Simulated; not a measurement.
# FeO: intrinsic spin Hall effect

Wanted: a Wannier model of FeO with spin–orbit coupling and its spin Hall conductivity.

Main program and level: unnamed code; LDA, plane waves, spinors with spin–orbit coupling; Wannier interpolation.

The database entry behind the starting cell differs from later determinations by our own check (inexact against later determinations), so it need not match the best structure at ambient conditions.

### 1. Starting point

The structure is cubic, space group Fm-3m (No. 225). Conventional cell: a = 4.311 Å, b = 4.311 Å, c = 4.311 Å, α = 90.00°, β = 90.00°, γ = 90.00°. Nearest to Fe lie 6 O at 2.16 Å. O has 6 Fe at 2.16 Å nearest. Farther neighbours and most contacts between anions are not listed.

The cell is taken from the Crystallography Open Database. 

### 2. The state with spin–orbit coupling

Anomalous and spin Hall currents need spin–orbit coupling here, so the states are spinors from the start. The run fixes the density and the energy scale for the windows of the Wannier step. With the coupling on, the direction of the moments lowers the symmetry and decides which components may be finite. A path through the zone is solved too, as a test for the model.

Starting order: parallel moments, majority spin along (0.00, 0.00, 1.00).

input.yaml

```yaml
crystal:
  lattice:
    - [0.0, 2.1554, 2.1554]
    - [2.1554, 0.0, 2.1554]
    - [2.1554, 2.1554, 0.0]
  atoms:
    - { symbol: Fe, position: [0.0, 0.0, 0.0], spin: 4.0, spin_axis: [0.0, 0.0, 1.0] }
    - { symbol: O, position: [0.5, 0.5, 0.5] }
kpoints:
  mp_grid: { grid: [8, 8, 8] }
  band_path:
    path:
      - [0.0, 0.0, 0.0]
      - [0.5, 0.0, 0.5]
      - [0.625, 0.25, 0.625]
      - [0.375, 0.375, 0.75]
      - [0.0, 0.0, 0.0]
      - [0.5, 0.5, 0.5]
    npoints: 15
scf:
  occupations: { method: fermi_dirac, width: 0.05 }
  n_extra_bands: 8
  max_iter: 120
hamiltonian:
  xc: lda
  pseudopotentials: { kind: nc_fr }
magnetization:
  noncollinear: true
  spin_orbit: true
basis:
  ecutwfc: 980.0
output:
  write_bands: true
  eigenvalues: true
checkpoint:
  write: ck
```

The run is started by

```sh
> dft run input.yaml --threads 2 --pin off --max-ram 5120MiB --backend cpu --events-out ev --progress --plain --runs-dir out
```

The log of the run:

```text
Error: no pseudopotential record for Fe at <dir> Nothing was run.
  By this build's list the table `kind: nc_fr`, `accuracy: standard` of `hamiltonian.pseudopotentials` has no Fe in this build's library.
Fix: name a record of your own for Fe alone.
  For LDA this build's library has no other record for Fe that a `kind: nc_fr` deck can take. What follows is what a deck of another `kind` or functional would find; either is another calculation.
  For LDA it has Fe in tables that a scalar-relativistic kind selects in `hamiltonian.pseudopotentials`:
    kind: nc       accuracy: standard or stringent
    kind: paw      source: jth
  For PBE (`xc_functional: pbe` under `hamiltonian.pseudopotentials`) it has Fe under
    kind: nc_fr    accuracy: standard or stringent
    kind: paw_fr   source: dft, or accuracy: standard (records made by j only under `magnetization.spin_orbit: true`) (the limits of `source: dft`: that key's Limitations)
  For PBEsol (`xc_functional: pbesol` under `hamiltonian.pseudopotentials`) it has Fe under
    kind: nc_fr    accuracy: standard or stringent
  To change Fe alone, name a record of the deck's `kind` under `hamiltonian.pseudopotentials.paw`, as `Fe: <path>` (`python -m dft.pseudopotential add <file.upf> <file.paw>` makes one from a UPF file).
  `python` is the interpreter of the environment that holds the engine's wheel, or a checkout's `.venv/bin/python`.
```

Elapsed: 0.04 s, on 2 threads of Arm Neoverse V2, shared host; peak memory 0.064 GiB.

The run ended with an error.

The program's message: “Error: no pseudopotential record for Fe at <dir> Nothing was run.”

### 3. Summary of results

| Quantity | Value |
| --- | --- |
| Hall conductivities | none obtained |

The self-consistent run ended with an error, so no Wannier model was built.

[Logs and program files are shortened in this print: banners, set-up blocks, solver, clock and traceback lines can be left out without a mark of their own.]

[Logs are printed without paths, hosts, clocks, repeated set-up lines and the standing remarks that a program may print on its own settings, such as how far it seeks lower states.]

[Hosts, paths, dates, database ids (printed as entryN), source tags and the programs' standing remarks are cut or masked in the printed files.]

[Where a cell is said to come from a database of computed structures, the database is the Materials Project.]

[Lattice constants of own cells that a recipe calls measured were typed without a cited source.]
